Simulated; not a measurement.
# Fermi-contact shifts in VCrO4

Wanted: contact shifts and dipolar anisotropies of 17O and 51V in paramagnetic VCrO4 at 330 K.

Method: DFT, PBEsol+U, plane-wave PAW, default files (PAW set soft_2), collinear spin, scalar-relativistic.

## (1) Set-up

Symmetry: Cmcm, No. 63, orthorhombic system. Conventional cell: a = 5.568 Å, b = 8.208 Å, c = 5.977 Å, α = 90.00°, β = 90.00°, γ = 90.00°. Nearest to Cr lie 6 O at 1.96 to 1.99 Å. Nearest to V lie 4 O at 1.65 to 1.79 Å. Nearest to O lie 1 V at 1.79 Å and 2 Cr at 1.99 Å. O has 1 V at 1.65 Å and 1 Cr at 1.96 Å nearest. Farther neighbours and most contacts between anions are not listed.

The cell is an entry of the Crystallography Open Database; it need not be the form that is stable at ambient conditions. The atoms were relaxed beforehand at this level of theory at fixed cell, with all moments parallel.

## (2) All moments parallel

With all Cr moments parallel, the spin density at each nucleus is that of the fully magnetised paramagnet. A Hubbard U holds the open shell closer to the ion than the plain functional does, which changes how much spin reaches the ligands.

input.yaml

```yaml
crystal:
  lattice:
    - [2.784, -4.104, 0.0]
    - [2.784, 4.104, 0.0]
    - [0.0, 0.0, 5.977]
  atoms:
    - { symbol: Cr, position: [0.0, 0.0, 0.5], spin: 3.0 }
    - { symbol: Cr, position: [0.0, 0.0, 0.0], spin: 3.0 }
    - { symbol: V, position: [0.3579327068, 0.6420672932, 0.75] }
    - { symbol: V, position: [0.6420672932, 0.3579327068, 0.25] }
    - { symbol: O, position: [0.2542469496, 0.214643576, 0.25] }
    - { symbol: O, position: [0.7457530504, 0.785356424, 0.75] }
    - { symbol: O, position: [0.214643576, 0.2542469496, 0.75] }
    - { symbol: O, position: [0.785356424, 0.7457530504, 0.25] }
    - { symbol: O, position: [0.7622749102, 0.2377250898, 0.4716387101] }
    - { symbol: O, position: [0.2377250898, 0.7622749102, 0.9716387101] }
    - { symbol: O, position: [0.2377250898, 0.7622749102, 0.5283612899] }
    - { symbol: O, position: [0.7622749102, 0.2377250898, 0.0283612899] }
magnetization:
  spin_polarized: true
kpoints:
  mp_grid: { grid: [5, 5, 4] }
scf:
  lower_state_search: "off"
  occupations: { method: fermi_dirac, width: 0.02 }
hamiltonian:
  xc: pbesol
  hubbard: [{ species: Cr, l: d, u_eff: 3.7 }]
output:
  efg:
    contact_densities: true
    quadrupole_moments_barn: { Cr: -0.15, V: -0.052, O: -0.02558 }
  forces: false
  write_density: true
  write_potential: true
  elf: true
  volumetric_format: npy
```

The run is started by

```
> dft run input.yaml --threads 4 --pin off --max-ram 8192MiB --backend cpu --events-out ev --progress --plain --runs-dir out
```

Numbers of over 12 decimals in the logs are rounded to 6 here.

The log of the run:

```text
[a pick of lines, long numbers rounded; other set-up, energy and force rows are left out]
Functional definition: PBEsol
Crystal: 12 atoms, lattice volume = 136.581 Å³
Basis set: ecut = 420 eV, 2663 PW (Γ)
Symmetry: 8 space group operations
Magnetic group: BNS 63.457 (UNI 555), of the structure as read, at distance tolerance 5.1e-5 Å
k-points: 27 of 100
Functional: x = pbesol(κ = 0.804, μ = 0.123457), c = pbesol(β = 0.046)
SCF iter   1: F=—  HF=-16956.138670 eV  |F-HF|=—  |Δ(HF+E_count)|=         —  Δρ=5.10e-2 (↑5.10e-2 ↓4.29e-2)  dr2=9.68e0  dr2_m=1.01e0  M=6.000 μB ∫|m|=7.035 μB  β_m=0.30  ethr=3.10e-3  ⟨swp⟩=5.8  Hψ=11384  notcnv=0  defer=12
preconditioner: auto → Resta (q_TF=auto, 2.599 Å⁻¹)  ε∞=8.3  [insulator: Δε(μ)=0.141 eV  Ē_g=9.857 eV  σ=0.020 eV  W_gap=0.93  n_scr=40 (ndim 8)  ℏωp=26.6 eV  f_vac=0.014  D(μ)=0.06/eV (n_scr^D=0)  ε∞_Penn≈8.3]
SCF iter   2: F=—  HF=-16956.457841 eV  |F-HF|=—  |Δ(HF+E_count)|=   3.19e-1  Δρ=3.48e-2 (↑3.48e-2 ↓3.16e-2)  dr2=2.56e0  dr2_m=6.37e-1  M=6.000 μB ∫|m|=6.984 μB  β_m=0.30  ethr=3.10e-3  ⟨swp⟩=2.2  Hψ=4818  notcnv=0  defer=435
SCF iter   3: F=—  HF=-16956.876001 eV  |F-HF|=—  |Δ(HF+E_count)|=   4.18e-1  Δρ=2.44e-2 (↑2.44e-2 ↓2.05e-2)  dr2=1.32e0  dr2_m=2.95e-1  M=6.000 μB ∫|m|=6.947 μB  β_m=0.30  ethr=2.51e-3  ⟨swp⟩=2.5  Hψ=4742  notcnv=0  defer=435
SCF iter   4: F=—  HF=-16957.031588 eV  |F-HF|=—  |Δ(HF+E_count)|=   1.56e-1  Δρ=1.34e-2 (↑1.34e-2 ↓1.19e-2)  dr2=1.57e-1  dr2_m=1.47e-1  M=6.000 μB ∫|m|=6.910 μB  β_m=0.30  ethr=1.30e-3  ⟨swp⟩=2.2  Hψ=5618  notcnv=0  defer=432
SCF iter   5: F=—  HF=-16957.215512 eV  |F-HF|=—  |Δ(HF+E_count)|=   1.84e-1  Δρ=8.98e-3 (↑7.53e-3 ↓8.98e-3)  dr2=7.54e-2  dr2_m=6.54e-2  M=6.000 μB ∫|m|=6.849 μB  β_m=0.60  ethr=1.54e-4  ⟨swp⟩=2.5  Hψ=4942  notcnv=0  defer=427
SCF iter   6: F=—  HF=-16957.478513 eV  |F-HF|=—  |Δ(HF+E_count)|=   2.63e-1  Δρ=7.09e-3 (↑7.09e-3 ↓6.16e-3)  dr2=2.34e-1  dr2_m=5.04e-3  M=6.000 μB ∫|m|=6.762 μB  β_m=0.54  ethr=7.40e-5  ⟨swp⟩=3.4  Hψ=6869  notcnv=0  defer=423
SCF iter   7: F=—  HF=-16957.479970 eV  |F-HF|=—  |Δ(HF+E_count)|=   1.46e-3  Δρ=2.32e-3 (↑2.32e-3 ↓2.18e-3)  dr2=2.34e-2  dr2_m=1.39e-3  M=6.000 μB ∫|m|=6.693 μB  β_m=0.53  ethr=7.40e-5  ⟨swp⟩=2.8  Hψ=6659  notcnv=0  defer=405
SCF iter   8: F=—  HF=-16957.481073 eV  |F-HF|=—  |Δ(HF+E_count)|=   1.10e-3  Δρ=1.39e-3 (↑1.39e-3 ↓9.35e-4)  dr2=3.16e-3  dr2_m=1.29e-3  M=6.000 μB ∫|m|=6.667 μB  β_m=0.74  ethr=2.29e-5  ⟨swp⟩=2.5  Hψ=4920  notcnv=0  defer=401
SCF iter   9: F=—  HF=-16957.483699 eV  |F-HF|=—  |Δ(HF+E_count)|=   2.63e-3  Δρ=3.60e-4 (↑3.51e-4 ↓3.60e-4)  dr2=6.31e-4  dr2_m=7.17e-5  M=6.000 μB ∫|m|=6.635 μB  β_m=0.77  ethr=3.09e-6  ⟨swp⟩=2.1  Hψ=5056  notcnv=0  defer=401
SCF iter  10: F=—  HF=-16957.484045 eV  |F-HF|=—  |Δ(HF+E_count)|=   3.46e-4  Δρ=1.15e-4 (↑1.15e-4 ↓7.02e-5)  dr2=8.62e-5  dr2_m=3.11e-6  M=6.000 μB ∫|m|=6.620 μB  β_m=0.88  ethr=6.18e-7  ⟨swp⟩=2.0  Hψ=4835  notcnv=0  defer=401
SCF iter  11: F=—  HF=-16957.484087 eV  |F-HF|=—  |Δ(HF+E_count)|=   4.19e-5  Δρ=9.02e-5 (↑9.02e-5 ↓7.84e-5)  dr2=3.42e-5  dr2_m=2.87e-7  M=6.000 μB ∫|m|=6.617 μB  β_m=0.76  ethr=8.45e-8  ⟨swp⟩=2.0  Hψ=4973  notcnv=0  defer=401
SCF iter  12: F=—  HF=-16957.484084 eV  |F-HF|=—  |Δ(HF+E_count)|=   3.14e-6  Δρ=2.98e-5 (↑1.70e-5 ↓2.98e-5)  dr2=2.49e-6  dr2_m=2.96e-7  M=6.000 μB ∫|m|=6.617 μB  β_m=0.88  ethr=3.35e-8  ⟨swp⟩=2.0  Hψ=4656  notcnv=0  defer=401
SCF iter  13: F=—  HF=-16957.484085 eV  |F-HF|=—  |Δ(HF+E_count)|=   1.39e-6  Δρ=1.37e-5 (↑1.37e-5 ↓7.07e-6)  dr2=5.35e-7  dr2_m=3.80e-8  M=6.000 μB ∫|m|=6.617 μB  β_m=0.93  ethr=2.45e-9  ⟨swp⟩=2.0  Hψ=4727  notcnv=0  defer=401
iter 14 met the thresholds in force, and the SCF goes on: an eigenvalue changes by 0.17 meV, over its tolerance of 0.07 meV (output.eigenvalues, Limitations)
SCF iter  14: F=-16957.484085 eV  HF=-16957.484085 eV  |F-HF|=8.17e-9  |Δ(HF+E_count)|=   1.98e-7  Δρ=4.32e-6 (↑2.22e-6 ↓4.32e-6)  dr2=5.40e-8  dr2_m=3.41e-9  M=6.000 μB ∫|m|=6.617 μB  β_m=0.96  ethr=9.80e-11  ⟨swp⟩=7.1  Hψ=12124  notcnv=0
iter 15 met the thresholds in force, and the SCF goes on: an eigenvalue changes by 0.33 meV, over its tolerance of 0.07 meV (output.eigenvalues, Limitations)
SCF iter  15: F=-16957.484085 eV  HF=-16957.484085 eV  |F-HF|=4.74e-8  |Δ(HF+E_count)|=   3.53e-8  Δρ=4.35e-6 (↑4.35e-6 ↓2.35e-6)  dr2=5.98e-8  dr2_m=1.37e-9  M=6.000 μB ∫|m|=6.617 μB  β_m=1.00  ethr=5.30e-11  ⟨swp⟩=1.0  Hψ=8833  notcnv=0
SCF iter  16: F=-16957.484084 eV  HF=-16957.484085 eV  |F-HF|=1.46e-6  |Δ(HF+E_count)|=   2.16e-7  Δρ=1.70e-5 (↑1.70e-5 ↓1.56e-5)  dr2=1.54e-6  dr2_m=3.23e-9  M=6.000 μB ∫|m|=6.617 μB  β_m=1.00  ethr=5.30e-11  ⟨swp⟩=2.9  Hψ=6066  notcnv=0  κ⁻¹=1.0e0(r=1)
SCF iter  17: F=-16957.484085 eV  HF=-16957.484085 eV  |F-HF|=1.03e-7  |Δ(HF+E_count)|=   2.04e-7  Δρ=4.54e-6 (↑4.54e-6 ↓2.97e-6)  dr2=1.08e-7  dr2_m=1.08e-9  M=6.000 μB ∫|m|=6.617 μB  β_m=1.00  ethr=5.30e-11  ⟨swp⟩=2.8  Hψ=5929  notcnv=0  κ⁻¹=1.8e-2(r=2)
SCF iter  18: F=-16957.484085 eV  HF=-16957.484085 eV  |F-HF|=1.09e-9  |Δ(HF+E_count)|=   1.50e-8  Δρ=5.84e-7 (↑5.84e-7 ↓3.02e-7)  dr2=1.38e-9  dr2_m=6.44e-11  M=6.000 μB ∫|m|=6.617 μB  ethr=5.30e-11  ⟨swp⟩=2.0  Hψ=6536  notcnv=0
SCF 1 converged in 18 iterations: F = -16957.484085 eV  dr2 = 1.38e-9
SCF converged after 18 iterations
an eigenvalue changed by more than its tolerance at an iteration that met the thresholds in force, so the SCF went on 2 times, its first undamped step at iteration 15: the last check found none over its tolerance
Magnetization: 6.0000 μB (54.0000 up, 48.0000 down)
Absolute magnetization: 6.6230 μB (∫|ρ↑−ρ↓|, with the PAW one-centre terms)
Per-site moments (μB) at R_I (Å): [(2.417486, 0.807921), (2.417486, 0.807921), (0.081867, 0.681366), (0.081867, 0.681366), (-0.026870, 0.737142), (-0.026870, 0.737142), (-0.026870, 0.737142), (-0.026870, 0.737142), (-0.033889, 0.681366), (-0.033889, 0.681366), (-0.033889, 0.681366), (-0.033889, 0.681366)]
Free energy (F): -16957.484085 eV
Fermi energy:    8.252471 eV
--- PAW observables at the nuclei: V_zz in 10²¹ V/m², potentials from the cell's mean, atoms counted from 1 ---
  atom   1  Cr V_zz =    +1.169820   η = 0.8182   by run symmetry: allowed   C_q = -4.2429 MHz
            electrostatic potential = -2855.403452 V   contact ρ = 76139.704409 e/Å³   contact ρ_s (e/Å³): all electrons -2.345242, valence +3.342560
  atom   2  Cr V_zz =    +1.169820   η = 0.8182   by run symmetry: allowed   C_q = -4.2429 MHz
            electrostatic potential = -2855.403452 V   contact ρ = 76139.704409 e/Å³   contact ρ_s (e/Å³): all electrons -2.345242, valence +3.342560
  atom   3  V  V_zz =    +2.208685   η = 0.1563   by run symmetry: allowed   C_q = -2.7771 MHz
            electrostatic potential = -2688.014587 V   contact ρ = 65856.732704 e/Å³   contact ρ_s (e/Å³): all electrons +0.076662, valence +0.286506
  atom   4  V  V_zz =    +2.208685   η = 0.1563   by run symmetry: allowed   C_q = -2.7771 MHz
            electrostatic potential = -2688.014587 V   contact ρ = 65856.732704 e/Å³   contact ρ_s (e/Å³): all electrons +0.076662, valence +0.286506
  atom   5  O  V_zz =    -5.022268   η = 0.3495   by run symmetry: allowed   C_q = +3.1064 MHz
            electrostatic potential = -622.067427 V   contact ρ = 2143.470275 e/Å³   contact ρ_s (e/Å³): all electrons -0.248970, valence -0.294540
  atom   6  O  V_zz =    -5.022268   η = 0.3495   by run symmetry: allowed   C_q = +3.1064 MHz
            electrostatic potential = -622.067427 V   contact ρ = 2143.470275 e/Å³   contact ρ_s (e/Å³): all electrons -0.248970, valence -0.294540
  atom   7  O  V_zz =    -5.022268   η = 0.3495   by run symmetry: allowed   C_q = +3.1064 MHz
            electrostatic potential = -622.067427 V   contact ρ = 2143.470275 e/Å³   contact ρ_s (e/Å³): all electrons -0.248970, valence -0.294540
  atom   8  O  V_zz =    -5.022268   η = 0.3495   by run symmetry: allowed   C_q = +3.1064 MHz
            electrostatic potential = -622.067427 V   contact ρ = 2143.470275 e/Å³   contact ρ_s (e/Å³): all electrons -0.248970, valence -0.294540
  atom   9  O  V_zz =    +2.414861   η = 0.2816   by run symmetry: allowed   C_q = -1.4936 MHz
            electrostatic potential = -622.166075 V   contact ρ = 2145.899207 e/Å³   contact ρ_s (e/Å³): all electrons -0.152360, valence -0.217496
  atom  10  O  V_zz =    +2.414861   η = 0.2816   by run symmetry: allowed   C_q = -1.4936 MHz
            electrostatic potential = -622.166075 V   contact ρ = 2145.899207 e/Å³   contact ρ_s (e/Å³): all electrons -0.152360, valence -0.217496
  atom  11  O  V_zz =    +2.414861   η = 0.2816   by run symmetry: allowed   C_q = -1.4936 MHz
            electrostatic potential = -622.166075 V   contact ρ = 2145.899207 e/Å³   contact ρ_s (e/Å³): all electrons -0.152360, valence -0.217496
  atom  12  O  V_zz =    +2.414861   η = 0.2816   by run symmetry: allowed   C_q = -1.4936 MHz
            electrostatic potential = -622.166075 V   contact ρ = 2145.899207 e/Å³   contact ρ_s (e/Å³): all electrons -0.152360, valence -0.217496
--- Band table (eV; the first three rows and the last of 54) ---
  k-point 0 ↑: bands = ["-64.9454", "-64.9369", "-56.8256", "-56.8249", "-36.4757", "-36.3808", "-36.3783", "-36.3673", "-36.3503", "-36.3475", "-31.0617", "-31.0531", "-30.9147", "-30.9109", "-30.7558", "-30.7554", "-10.8963", "-9.8983", "-9.6783", "-9.6341", "-9.5859", "-9.4741", "-9.3660", "-9.1381", "1.1026", "1.7354", "1.8615", "1.9675", "2.4390", "2.4687", "2.4786", "2.9985", "3.0975", "3.1022", "3.4425", "3.57 [...]
  k-point 1 ↑: bands = ["-64.9434", "-64.9373", "-56.8256", "-56.8250", "-36.4591", "-36.3852", "-36.3793", "-36.3644", "-36.3627", "-36.3504", "-31.0604", "-31.0544", "-30.9141", "-30.9115", "-30.7558", "-30.7554", "-10.7891", "-10.1447", "-9.6253", "-9.5910", "-9.5512", "-9.4710", "-9.3354", "-9.1708", "1.3156", "1.9754", "1.9844", "2.0287", "2.3455", "2.4747", "2.5115", "2.7013", "2.9546", "2.9624", "3.4073", "3.5 [...]
  k-point 2 ↑: bands = ["-64.9396", "-64.9396", "-56.8254", "-56.8254", "-36.4191", "-36.4191", "-36.3745", "-36.3745", "-36.3573", "-36.3573", "-31.0574", "-31.0574", "-30.9128", "-30.9128", "-30.7556", "-30.7556", "-10.5049", "-10.5049", "-9.6063", "-9.6063", "-9.4797", "-9.4797", "-9.2521", "-9.2521", "1.8534", "1.8534", "2.1723", "2.1723", "2.2659", "2.2659", "2.6196", "2.6196", "3.0462", "3.0462", "3.0708", "3.0 [...]
  k-point 26 ↓: bands = ["-61.9255", "-61.9255", "-56.6989", "-56.6989", "-33.4974", "-33.4974", "-33.4291", "-33.4291", "-33.3643", "-33.3643", "-30.9572", "-30.9572", "-30.7938", "-30.7938", "-30.6108", "-30.6108", "-10.2018", "-10.2018", "-9.6718", "-9.6718", "-9.5911", "-9.5911", "-9.3842", "-9.3842", "2.0512", "2.0512", "2.6536", "2.6536", "2.7408", "2.7408", "2.9311", "2.9311", "3.2239", "3.2239", "3.9962", "3. [...]
Occupation matrices written to <dir>
```

The job ended after 20 s (4 threads of Arm Neoverse V1, shared host; peak memory 0.91 GiB; 74 s of CPU time).

The cell holds 6.00 μB on 2 Cr, so S = 1.50. The contact field is B = (2μ₀/3) μB ρ_s, 7.769 T for 1 e/Å³, and A_iso = γB/(2πS) sums over all ions. The valence part leaves out the polarisation of the shells that the files keep in the core (H has none; for Li and Na most or all inner electrons count as valence):

```tsv
site	atom	atoms in cell	links to Cr	field (T)	valence part (T)	A_iso (MHz)
O(1)	5	4	bonded to 2 Cr at 1.99 Å	-1.93	-2.29	7.45
O(2)	9	4	bonded to 1 Cr at 1.96 Å	-1.18	-1.69	4.56
V	3	2	6 Cr through links of 126 to 132° (6)	0.596	2.23	4.45
```

Spin density in the bc plane of the conventional cell at fractional x = 0.000, with atoms of Cr and V and O within 0.2 Å of it.

Values in e/Å³, 9 rows by 16 columns, each cell a mean:
```
 1.9  0.4  0.0  0.0  0.0  0.0  0.0  0.0  0.0  0.0  0.0  0.0  0.0  0.0  0.1  1.4
 0.1  0.1  0.0  0.0  0.0  0.0  0.0  0.0  0.0  0.0  0.1  0.0  0.0  0.0  0.0  0.1
 0.1  0.0  0.0  0.0  0.0  0.0  0.0  0.0  0.0  0.0  0.1  0.0  0.0  0.0  0.0  0.1
 1.1  0.3  0.0  0.0  0.0  0.0  0.0  0.0  0.0  0.0  0.0  0.0  0.0  0.0  0.1  0.9
 3.0  0.4  0.0 -0.1  0.0  0.0  0.0  0.0  0.0  0.0  0.0  0.0  0.0  0.0  0.1  2.1
 0.6  0.2  0.0  0.0  0.0  0.0  0.0  0.0  0.0  0.0  0.0  0.0  0.0  0.0  0.1  0.5
 0.0  0.0  0.0  0.0  0.0  0.1  0.1  0.0  0.0  0.0  0.0  0.0  0.0  0.0  0.0  0.0
 0.3  0.1  0.0  0.0  0.0  0.0  0.0  0.0  0.0  0.0  0.0  0.0  0.0  0.0  0.1  0.2
 2.6  0.3  0.0 -0.1  0.0  0.0  0.0  0.0  0.0  0.0  0.0  0.0  0.0  0.0  0.2  1.9
```
Columns run along b (8.2 Å), rows up along c (6.0 Å), edges of the conventional cell, whose origin can differ from the input's. Atoms in or near the plane, at fractional coordinates: Cr at (0.00, 0.50), Cr at (0.00, 0.00), V at (0.64, 0.75), V at (0.36, 0.25), O at (0.24, 0.47), O at (0.76, 0.97), O at (0.76, 0.53), O at (0.24, 0.03).

(Continued in part 2 of 2.)

[Logs are printed without paths, hosts, clocks, repeated set-up lines and the standing remarks that a program may print on its own settings, such as how far it seeks lower states.]

[Hosts, paths, dates, database ids (printed as entryN), source tags and the programs' standing remarks are cut or masked in the printed files.]
